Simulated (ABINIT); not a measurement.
MgTe (F-43m), treated twice.

```
Mg Te
1.0
     0.00000    3.23200    3.23200
     3.23200    0.00000    3.23200
     3.23200    3.23200    0.00000
Mg Te
1 1
Cartesian
  0.0000 0.0000 0.0000
  4.8480 4.8480 4.8480
```

The cell and positions are those that the Materials Project relaxed with its own functionals (PBE, PBE+U or r2SCAN), kept fixed. Spin-orbit coupling is left out unless a run names it.

The first (ABINIT, G0W0 on LDA, norm-conserving files, 4×4×4 mesh, 61 bands, screening to 106.1 eV, Godby-Needs plasmon pole) moved the gap on the mesh from 2.18 eV to 3.40 eV.

**Question.** What gap does the second give (ABINIT, evGW on LDA, norm-conserving files, 4×4×4 mesh, 61 bands, screening to 106.1 eV, Godby-Needs plasmon pole, carried to self-consistency)?

3.85 eV, that is +0.45 eV from the first. Updating W too weakens the screening and widens the gap further.

In the updated screening the q = 0 part is built from Kohn-Sham bands under a rigid shift, the other q from the quasiparticle levels.

The many-body steps are scalar-relativistic: spin-orbit coupling is not in them.

Wall times in the study that this comes from, which may hold more runs than are used here (ABINIT, LDA, MgTe, 2 atoms, cutoff 39 Ha), all on 8 MPI ranks of Arm Neoverse V1, shared host:

| run | k-mesh | bands | screening cutoff | frequencies | runs | wall time |
| --- | --- | --- | --- | --- | --- | --- |
| SCF | 6×6×6 | – | – | – | 1 | 12 s |
| states at fixed density | 4×4×4 | 67 | – | – | 1 | 9.5 s |
| screening | 4×4×4 | 61 | 3.9 Ha | plasmon pole | 1 | 12 s |
| G0W0 self-energy | 4×4×4 | 61 | 3.9 Ha | plasmon pole | 1 | 3.6 s |
| screening, one cycle | 4×4×4 | 61 | 3.9 Ha | plasmon pole | 6 | 3.9 to 10 s each |
| evGW self-energy, one cycle | 4×4×4 | 61 | 3.9 Ha | plasmon pole | 3 | 31 s each |

Each time is that of one step. Some steps read the files of earlier runs, which need not all be listed here.

[Paths, hosts, dates, memory and timing lines, banners, echoed tables and standing remarks are left out of the program output.]

[Logs are printed without paths, hosts, clocks, repeated set-up lines and the standing remarks that a program may print on its own settings, such as how far it seeks lower states.]

[Runs of the session that timed out or met a known fault of the program may be left out.]

[Hosts, paths, dates, database ids (printed as entryN), source tags and the programs' standing remarks are cut or masked in the printed files.]

[G0W0 gaps are taken among the corrected bands and points alone; a level outside them can change the order at an edge.]

[Where the unnamed code stands beside ABINIT at settings called matched, ABINIT's density can come from a denser mesh and the files from another edition; pairs whose starting gaps differed by over 0.03 eV were left out, so agreement reads better than it is.]
